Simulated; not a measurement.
# ZnH2O2 (model structure) sheet: optical absorption

Wanted: the polarisability per area and the absorbance of a ZnH2O2 (model structure) sheet. The structure is a model built here, which may or may not match a known phase.

Calculated with an electronic-structure code; DFT, PBE, plane-wave PAW, default files, scalar-relativistic, independent-particle optical response without local fields.

### Step 1. The starting structure

The cell holds 5 atoms: 1 Zn, 2 O and 2 H. Cell: a = 3.376 Å, b = 3.376 Å, c = 31.558 Å, α = 90.0°, β = 90.0°, γ = 59.1°. All Cd replaced by Zn in a single layer of CdH2O2. Vacuum lies along c. The height across the vacuum is the one that the program set for its solve, not the one typed.

### Step 2. Relaxation

The structure was built or cut out here, so it is relaxed before any spectrum is computed.

This step: DFT, PBE, plane-wave PAW, default files, scalar-relativistic, relaxation.

input.yaml

```yaml
crystal:
  lattice:
    - [3.37562704, 0.0, 0.0]
    - [1.73204295, 2.89739283, 0.0]
    - [0.0, 0.0, 20.12061827]
  atoms:
    - { symbol: Zn, position: [0.31739198, 0.32824498, 0.5] }
    - { symbol: O, position: [0.0, 0.0, 0.55283719] }
    - { symbol: O, position: [0.64563695, 0.64563695, 0.44716281] }
    - { symbol: H, position: [0.09091684, 0.91059284, 0.59639944] }
    - { symbol: H, position: [0.73504411, 0.55472011, 0.40360056] }
  periodic: [true, true, false]
kpoints:
  mp_grid: { grid: [9, 9, 1] }
scf:
  occupations: { method: fermi_dirac, width: 0.05 }
hamiltonian:
  xc: pbe
  pseudopotentials: { kind: paw }
output:
  forces: true
  stress: true
relax:
  f_tol: 0.02
  max_steps: 50
  cell: {}
```

Launch:

```console
dft run input.yaml --threads 4 --pin off --max-ram 8192MiB --backend cpu --events-out ev --progress --plain --runs-dir out
```

Numbers of over 12 decimals in the logs are rounded to 6 here.

Output:

```text
Warning: crystal.periodic: the lattice vector that does not repeat stood 0.000° off the slab's normal, 20.121 Å along it as the deck builds it. The run solves the slab on a vector along the normal, 31.558 Å long, with every atom where it was (on the deck's vector they left 16.24 Å outside them, and the widest stretch free of ions among them is 1.06 Å). A fractional position that the run reports is one of the run's ce [...]
crystal.periodic: the lattice vector that does not repeat stood 0.000° off the slab's normal, 20.121 Å along it as the deck builds it. The run solves the slab on a vector along the normal, 31.558 Å long, with every atom where it was (on the deck's vector they left 16.24 Å outside them, and the widest stretch free of ions among them is 1.06 Å). A fractional position that the run reports is one of the run's cell, which [...]
Engine: dft, x86_64-unknown-linux-gnu
Pseudopotentials: kind: paw
Pseudopotential: Zn, paw, valence charge 12, recommended cutoff 420 eV (normal), Zn.paw
Pseudopotential: O, paw, valence charge 6, recommended cutoff 420 eV (normal), O.paw
Pseudopotential: H, paw, valence charge 1, recommended cutoff 420 eV (normal), H.paw
Functional definition: PBE
  parameter kappa = 0.804
  parameter beta = 0.066725
  exchange = pbe_x(kappa = kappa, mu = beta*pi^2/3)
  correlation = pbe_c(beta = beta)
Crystal: 5 atoms, lattice volume = 308.658 Å³
Basis set: ecut = 420 eV, 6097 PW (Γ), exchange–correlation on 48×48×432 points (8 copies of the dense FFT grid, shifted against one another)
Bands: 18, of which v1, the nominal top of the filled ones, is band 13 counted from 1 (12 counted from 0)
Symmetry: 2 space group operations
Space group: C2 (ITA 5), of the structure as read, at distance tolerance 6.8e-5 Å
k-points: 25 of 81 (time reversal used)
Non-local potential: Zn, projectors of the file, l = 0: 2, l = 1: 2, l = 2: 3, l = 3: 1
Non-local potential: O, projectors of the file, l = 0: 2, l = 1: 2, l = 2: 1
Non-local potential: H, projectors of the file, l = 0: 2, l = 1: 1
PAW form: soft (Blöchl's): semilocal exchange-correlation on the pseudo side does not see the compensation charge
PAW one-centre angular grid: Zn, 590 points (default); XC on 64 Gauss nodes
PAW one-centre angular grid: O, 110 points (default); XC on 64 Gauss nodes
PAW one-centre angular grid: H, 110 points (default); XC on 64 Gauss nodes
Initial density: superposition of atomic densities (neutral atoms: chi_scale 0, normalization atom), corrected by the library's trained network
Initial wavefunctions: pseudopotential atomic-orbital guess
Functional: x = pbe(κ = 0.804, μ = 0.219515), c = pbe(β = 0.066725)
SCF iter   1: F=—  HF=-4485.938130 eV  |F-HF|=—  |Δ(HF+E_count)|=         —  Δρ=8.65e-4  dr2=2.80e-3  ethr=1.77e-3  ⟨swp⟩=6.6  Hψ=2707  notcnv=0
preconditioner: auto → Resta (q_TF=auto, 1.806 Å⁻¹)  ε∞=1.8  [insulator: Δε(μ)=2.735 eV  Ē_g=12.124 eV  σ=0.050 eV  W_gap=1.00  n_scr=18 (ndim 8)  ℏωp=10.8 eV  f_vac=0.817  D(μ)=0.00/eV (n_scr^D=0)  ε∞_Penn≈1.8  vacuum switching on, ρ_ref=1.1e-2 e/Å³]
SCF iter   2: F=—  HF=-4485.937247 eV  |F-HF|=—  |Δ(HF+E_count)|=   8.82e-4  Δρ=4.81e-4  dr2=8.56e-4  ethr=1.08e-5  ⟨swp⟩=3.2  Hψ=1253  notcnv=0  defer=15
SCF iter   3: F=—  HF=-4485.937044 eV  |F-HF|=—  |Δ(HF+E_count)|=   2.03e-4  Δρ=3.96e-4  dr2=4.58e-4  ethr=3.29e-6  ⟨swp⟩=2.0  Hψ=852  notcnv=0  defer=15
SCF iter   4: F=—  HF=-4485.936905 eV  |F-HF|=—  |Δ(HF+E_count)|=   1.39e-4  Δρ=5.04e-5  dr2=4.76e-6  ethr=1.76e-6  ⟨swp⟩=2.0  Hψ=787  notcnv=0  defer=15
SCF iter   5: F=—  HF=-4485.936936 eV  |F-HF|=—  |Δ(HF+E_count)|=   3.09e-5  Δρ=2.33e-5  dr2=1.18e-6  ethr=1.83e-8  ⟨swp⟩=2.5  Hψ=835  notcnv=0  defer=24
SCF iter   6: F=—  HF=-4485.936938 eV  |F-HF|=—  |Δ(HF+E_count)|=   1.44e-6  Δρ=7.91e-6  dr2=1.24e-7  ethr=4.54e-9  ⟨swp⟩=2.0  Hψ=675  notcnv=0  defer=24
SCF iter   7: F=-4485.936938 eV  HF=-4485.936938 eV  |F-HF|=1.22e-7  |Δ(HF+E_count)|=   5.00e-7  Δρ=2.70e-6  dr2=1.40e-8  ethr=3.85e-10  ⟨swp⟩=5.0  Hψ=1735  notcnv=0
SCF 1 converged in 7 iterations: F = -4485.936938 eV  dr2 = 1.40e-8
  greatest PAW one-centre occupation: 0.993 electrons in one spin orbital (limit 2), on the Zn atom at site 0 (counted from 0), in its partial waves of l = 2
relax step   1: F+E_penalty+E_count = -4485.93693827 eV  Δ(F+E_penalty+E_count) = +0.000e0 eV  max|allowed force component| = 2.844e0 eV/Å  Δτ_max = 0.0000 Å  P = -3.933 N/m  Ω = 308.658 Å³  fix = [c, alpha, beta]  reactions: c -0.000 N/m; alpha -0.000, beta -0.000 N/m/rad  (7 SCF iters, dr2 threshold 1.00e-7 eV, accepted)
Crystal: 5 atoms, lattice volume = 298.518 Å³
Basis set: ecut = 420 eV, 5921 PW (Γ), exchange–correlation on 48×48×432 points (8 copies of the dense FFT grid, shifted against one another)
Initial density: handed on by an earlier stage of this run
Initial wavefunctions: those handed on with the density
iter 1 solved again at ethr=1.88e-4 eV; its pass at ethr=3.10e-3 eV (dr2=4.88e-2 eV) is discarded
SCF iter   1: F=—  HF=-4486.172971 eV  |F-HF|=—  |Δ(HF+E_count)|=         —  Δρ=5.07e-3  dr2=4.84e-2  ethr=1.88e-4  ⟨swp⟩=2.2  Hψ=2790  notcnv=0
preconditioner: auto → Resta (q_TF=auto, 1.816 Å⁻¹)  ε∞=1.8  [insulator: Δε(μ)=2.618 eV  Ē_g=12.136 eV  σ=0.050 eV  W_gap=1.00  n_scr=18 (ndim 8)  ℏωp=11.0 eV  f_vac=0.813  D(μ)=0.00/eV (n_scr^D=0)  ε∞_Penn≈1.8  vacuum switching on, ρ_ref=1.1e-2 e/Å³]
SCF iter   2: F=—  HF=-4486.160958 eV  |F-HF|=—  |Δ(HF+E_count)|=   1.20e-2  Δρ=2.32e-3  dr2=6.44e-3  ethr=1.86e-4  ⟨swp⟩=2.6  Hψ=852  notcnv=0
SCF iter   3: F=—  HF=-4486.161160 eV  |F-HF|=—  |Δ(HF+E_count)|=   2.02e-4  Δρ=1.14e-3  dr2=2.07e-3  ethr=2.48e-5  ⟨swp⟩=2.0  Hψ=911  notcnv=0  defer=4
SCF iter   4: F=—  HF=-4486.160578 eV  |F-HF|=—  |Δ(HF+E_count)|=   5.82e-4  Δρ=3.28e-4  dr2=1.52e-4  ethr=7.97e-6  ⟨swp⟩=2.0  Hψ=728  notcnv=0  defer=4
SCF iter   5: F=—  HF=-4486.160611 eV  |F-HF|=—  |Δ(HF+E_count)|=   3.32e-5  Δρ=4.43e-5  dr2=4.05e-6  ethr=5.83e-7  ⟨swp⟩=2.8  Hψ=877  notcnv=0  defer=4
SCF iter   6: F=—  HF=-4486.160614 eV  |F-HF|=—  |Δ(HF+E_count)|=   3.08e-6  Δρ=3.82e-5  dr2=2.93e-6  ethr=1.92e-9  ⟨swp⟩=6.0  Hψ=2117  notcnv=0
SCF iter   7: F=-4486.160614 eV  HF=-4486.160613 eV  |F-HF|=1.59e-8  |Δ(HF+E_count)|=   9.55e-7  Δρ=5.62e-6  dr2=5.21e-8  ethr=1.92e-9  ⟨swp⟩=3.7  Hψ=1957  notcnv=0
SCF 2 converged in 7 iterations: F = -4486.160614 eV  dr2 = 5.21e-8
[...]
SCF iter   2: F=—  HF=-4486.171263 eV  |F-HF|=—  |Δ(HF+E_count)|=   1.37e-2  Δρ=3.60e-3  dr2=1.32e-2  ethr=2.94e-4  ⟨swp⟩=3.4  Hψ=867  notcnv=0
SCF iter   3: F=—  HF=-4486.172497 eV  |F-HF|=—  |Δ(HF+E_count)|=   1.23e-3  Δρ=1.22e-3  dr2=2.21e-3  ethr=5.09e-5  ⟨swp⟩=2.0  Hψ=857  notcnv=0  defer=2
SCF iter   4: F=—  HF=-4486.171590 eV  |F-HF|=—  |Δ(HF+E_count)|=   9.07e-4  Δρ=3.45e-4  dr2=1.83e-4  ethr=8.49e-6  ⟨swp⟩=2.2  Hψ=883  notcnv=0  defer=2
SCF iter   5: F=—  HF=-4486.171593 eV  |F-HF|=—  |Δ(HF+E_count)|=   3.01e-6  Δρ=1.01e-4  dr2=1.99e-5  ethr=7.03e-7  ⟨swp⟩=2.2  Hψ=787  notcnv=0  defer=2
SCF iter   6: F=—  HF=-4486.171596 eV  |F-HF|=—  |Δ(HF+E_count)|=   2.92e-6  Δρ=4.10e-5  dr2=2.91e-6  ethr=7.64e-8  ⟨swp⟩=2.0  Hψ=754  notcnv=0  defer=2
SCF iter   7: F=-4486.171597 eV  HF=-4486.171597 eV  |F-HF|=1.51e-7  |Δ(HF+E_count)|=   4.80e-7  Δρ=9.33e-6  dr2=1.09e-7  ethr=1.92e-9  ⟨swp⟩=5.9  Hψ=1943  notcnv=0
SCF 3 converged in 7 iterations: F = -4486.171597 eV  dr2 = 1.09e-7
relax step   3: F+E_penalty+E_count = -4486.17159668 eV  Δ(F+E_penalty+E_count) = -1.098e-2 eV  max|allowed force component| = 1.653e0 eV/Å  Δτ_max = 0.1038 Å  P = +0.682 N/m  Ω = 286.459 Å³  energy of the carried Pulay correction = +1.683e-2 eV  fix = [c, alpha, beta]  reactions: c +0.000 N/m; alpha +0.000, beta +0.000 N/m/rad  (7 SCF iters, dr2 threshold 5.00e-7 eV, accepted)
[...]
relax step   4: F+E_penalty+E_count = -4486.22236513 eV  Δ(F+E_penalty+E_count) = -5.077e-2 eV  max|allowed force component| = 3.727e-1 eV/Å  Δτ_max = 0.0639 Å  P = +0.027 N/m  Ω = 284.016 Å³  energy of the carried Pulay correction = +1.876e-2 eV  fix = [c, alpha, beta]  reactions: c +0.000 N/m; alpha +0.000, beta +0.000 N/m/rad  (7 SCF iters, dr2 threshold 5.00e-7 eV, accepted)
[...]
relax step   5: F+E_penalty+E_count = -4486.22958995 eV  Δ(F+E_penalty+E_count) = -7.225e-3 eV  max|allowed force component| = 4.879e-2 eV/Å  Δτ_max = 0.0385 Å  P = -0.087 N/m  Ω = 288.528 Å³  energy of the carried Pulay correction = +1.521e-2 eV  fix = [c, alpha, beta]  reactions: c -0.000 N/m; alpha -0.000, beta -0.000 N/m/rad  (7 SCF iters, dr2 threshold 5.00e-7 eV, accepted)
[...]
relax step   6: F+E_penalty+E_count = -4486.23053898 eV  Δ(F+E_penalty+E_count) = -9.490e-4 eV  max|allowed force component| = 1.397e-3 eV/Å  Δτ_max = 0.0054 Å  P = -0.017 N/m  Ω = 287.762 Å³  energy of the carried Pulay correction = +1.581e-2 eV  fix = [c, alpha, beta]  reactions: c -0.000 N/m; alpha -0.000, beta -0.000 N/m/rad  (5 SCF iters, dr2 threshold 1.49e-7 eV, accepted)
[...]
relax step   7: F+E_penalty+E_count = -4486.21915942 eV  Δ(F+E_penalty+E_count) = +1.138e-2 eV  max|allowed force component| = 4.338e-3 eV/Å  Δτ_max = 0.0000 Å  P = -0.204 N/m  Ω = 287.762 Å³  fix = [c, alpha, beta]  reactions: c -0.000 N/m; alpha -0.000, beta -0.000 N/m/rad  stress off target by 2.10e-1 N/m on what of the cell is left free  SCF on the basis re-selected at this cell (its energy is not comparable with the rows above)  (7 SCF iters)
[...]
relax step   8: F+E_penalty+E_count = -4486.22043528 eV  Δ(F+E_penalty+E_count) = -1.276e-3 eV  max|allowed force component| = 1.178e-4 eV/Å  Δτ_max = 0.0028 Å  P = -0.015 N/m  Ω = 286.554 Å³  energy of the carried Pulay correction = +1.001e-3 eV  fix = [c, alpha, beta]  reactions: c -0.000 N/m; alpha -0.000, beta -0.000 N/m/rad  (5 SCF iters, dr2 threshold 5.73e-8 eV, accepted)
iter 1 solved again at ethr=2.56e-7 eV; its pass at ethr=3.10e-3 eV (dr2=6.66e-5 eV) is discarded
SCF iter   1: F=—  HF=-4486.219469 eV  |F-HF|=—  |Δ(HF+E_count)|=         —  Δρ=1.69e-5  dr2=1.72e-7  ethr=2.56e-7  ⟨swp⟩=4.1  Hψ=4255  notcnv=0
preconditioner: auto → Resta (q_TF=auto, 1.829 Å⁻¹)  ε∞=1.9  [insulator: Δε(μ)=2.367 eV  Ē_g=11.931 eV  σ=0.050 eV  W_gap=1.00  n_scr=18 (ndim 8)  ℏωp=11.2 eV  f_vac=0.815  D(μ)=0.00/eV (n_scr^D=0)  ε∞_Penn≈1.9  vacuum switching on, ρ_ref=1.0e-2 e/Å³]
SCF iter   2: F=—  HF=-4486.219467 eV  |F-HF|=—  |Δ(HF+E_count)|=   2.59e-6  Δρ=7.89e-6  dr2=4.27e-8  ethr=6.62e-10  ⟨swp⟩=3.0  Hψ=986  notcnv=0
SCF iter   3: F=—  HF=-4486.219467 eV  |F-HF|=—  |Δ(HF+E_count)|=   8.98e-8  Δρ=3.56e-6  dr2=2.23e-8  ethr=1.64e-10  ⟨swp⟩=2.0  Hψ=775  notcnv=0
SCF iter   4: F=—  HF=-4486.219467 eV  |F-HF|=—  |Δ(HF+E_count)|=  1.64e-11  Δρ=4.01e-7  dr2=1.92e-10  ethr=8.57e-11  ⟨swp⟩=2.0  Hψ=775  notcnv=0
SCF iter   5: F=—  HF=-4486.219467 eV  |F-HF|=—  |Δ(HF+E_count)|=  3.11e-10  Δρ=1.79e-7  dr2=7.22e-11  ethr=1.00e-12  ⟨swp⟩=8.0  Hψ=2574  notcnv=0
SCF iter   6: F=-4486.219467 eV  HF=-4486.219467 eV  |F-HF|=2.73e-11  |Δ(HF+E_count)|=  5.46e-12  Δρ=3.51e-8  dr2=3.92e-12  ethr=1.00e-12  ⟨swp⟩=5.3  Hψ=2557  notcnv=0
SCF 9 converged in 6 iterations: F = -4486.219467 eV  dr2 = 3.92e-12
relax step   9: F+E_penalty+E_count = -4486.21946692 eV  Δ(F+E_penalty+E_count) = +9.684e-4 eV  max|allowed force component| = 3.378e-4 eV/Å  Δτ_max = 0.0000 Å  P = -0.025 N/m  Ω = 286.554 Å³  fix = [c, alpha, beta]  reactions: c -0.000 N/m; alpha -0.000, beta -0.000 N/m/rad  stress off target by 2.82e-2 N/m on what of the cell is left free  SCF on the basis re-selected at this cell (its energy is not comparable with the rows above)  (6 SCF iters)
basis re-selected at this cell: Δ(F+E_penalty+E_count) = +9.684e-4 eV, ΔP = -0.010 N/m vs the last step (what re-selecting the basis moved, of the pressure what is left beyond the Pulay correction that the steps carried, after the strain that the cell walked since its last selection, with what the two solves' SCF thresholds leave and, on support functions, any second-order correction that the steps lacked; it is no m [...]
SCF converged after 6 iterations
Free energy (F): -4486.219467 eV
Harris-Foulkes:  -4486.219467 eV  (|F-HF|=2.73e-11)
Internal energy: -4486.219467 eV  (E = F + TS)
E sigma→0 (E₀):  -4486.219467 eV
Fermi energy:    -2.754017 eV
--- Per-component energies (eV) ---
  E_band       = -252.867091
  E_kinetic    = 508.552509
  E_local      = -48180.048622  (includes V_loc(G=0)·N_el)
  E_nonlocal   = 722.171058
  E_hartree    = 23719.759818
  E_xc         = -299.987515
  E_vxc        = -259.948246  (∫ρ·V_xc dr)
  E_paw        = -2153.237780  (= ΣΔE_a)
  E_vpaw       = -483.115188  (= ΣTr[D̂ρ^β])
  E_aug_tail   = 0.001903  (compensation charges beyond the density's cutoff)
  E_ewald      = 21196.569163
  E_smearing   = -0.000000  (= −TS)
  E_closure    = 0.000000  (closes the sum)
  Σ components = -4486.219467   (vs F -4486.219467, Δ=0.00e0)
--- Forces (eV/Å), atoms counted from 1 ---
  atom   1  Zn     0.00003501    -0.00006172     0.00000000
  atom   2  O     -0.00003696     0.00001835     0.00004700
  atom   3  O      0.00000322     0.00004114    -0.00004700
  atom   4  H     -0.00005858    -0.00003175     0.00033780
  atom   5  H      0.00005731     0.00003399    -0.00033780
  max |Σ_I F_I| component: 2.71e-9 eV/Å
--- 2D stress c σ (N/m, compression-positive) ---
       -0.023899       0.002454       0.000000
        0.002454      -0.026834      -0.000000
        0.000000      -0.000000      -0.000000
  P = ½ c Tr σ = -0.0254 N/m
--- Relaxed structure (7 steps of the walk, 7 accepted, 2 SCFs on fresh bases) ---
  F+E_penalty+E_count = -4486.21946692 eV   max|allowed force component| = 3.378e-4 eV/Å   (the final SCF, on the basis selected at the relaxed cell)
  cell:  # Å, volume = 286.5540 Å³
    - [3.237760, -0.024892, 0]
    - [1.639938, 2.791830, 0]
    - [0, 0, 31.558465]
  atoms:
    - { symbol: Zn, position: [0.357793, 0.287844, 0.318783] }
    - { symbol: O, position: [0.024472, -0.045488, 0.351349] }
    - { symbol: O, position: [0.691125, 0.621165, 0.286218] }
    - { symbol: H, position: [0.024527, 0.954564, 0.381994] }
    - { symbol: H, position: [0.691073, 0.621110, 0.255572] }
```

The job ended after 14 s (4 threads of Intel Xeon 6975P-C (Granite Rapids), shared host; peak memory 0.66 GiB).

With the open boundary the program solves in a cell lengthened to 31.6 Å along the normal; volumes below are of that cell.

Relaxation path:

```
step  energy less that of the first step (eV)  largest force component (eV/Å)  volume (Å³)
   1                                   0.0000                          2.8441       308.66
   2                                  -0.2237                          0.4379       298.52
   3                                  -0.2347                          1.6526       286.46
   4                                  -0.2854                          0.3727       284.02
   5                                  -0.2927                          0.0488       288.53
   6                                  -0.2936                          0.0014       287.76
  7*                                  -0.2822                          0.0043       287.76
   8                                  -0.2835                          0.0001       286.55
  9*                                  -0.2825                          0.0003       286.55
```

Relaxation steps marked * repeat the geometry before them on a plane-wave basis chosen anew for their cell, so energy and pressure can jump there.

The run keeps the 2 symmetry operations that it works with, so distortions that break them were not tested.

```
cell as run  before  after  change
      a (Å)   3.376  3.238  -4.1 %
      b (Å)   3.376  3.238  -4.1 %
      γ (°)   59.13  60.01  +1.5 %
```

The atoms that moved most (Å, along periodic axes as changes of fractional coordinates times the final cell, across vacuum about the mean position):

```
atom      dx      dy      dz  length
  H5  -0.033   0.186  -0.055   0.197
  H4  -0.143   0.124   0.055   0.197
  O3   0.107  -0.069   0.035   0.133
  O2   0.005  -0.128  -0.035   0.133
 Zn1   0.065  -0.114   0.000   0.131
```

The relaxation ends with a largest force component of 3.4e-4 eV/Å.

(Part 1 of 3 ends here.)

[Logs are printed without paths, hosts, clocks, repeated set-up lines and the standing remarks that a program may print on its own settings, such as how far it seeks lower states.]

[Hosts, paths, dates, database ids (printed as entryN), source tags and the programs' standing remarks are cut or masked in the printed files.]
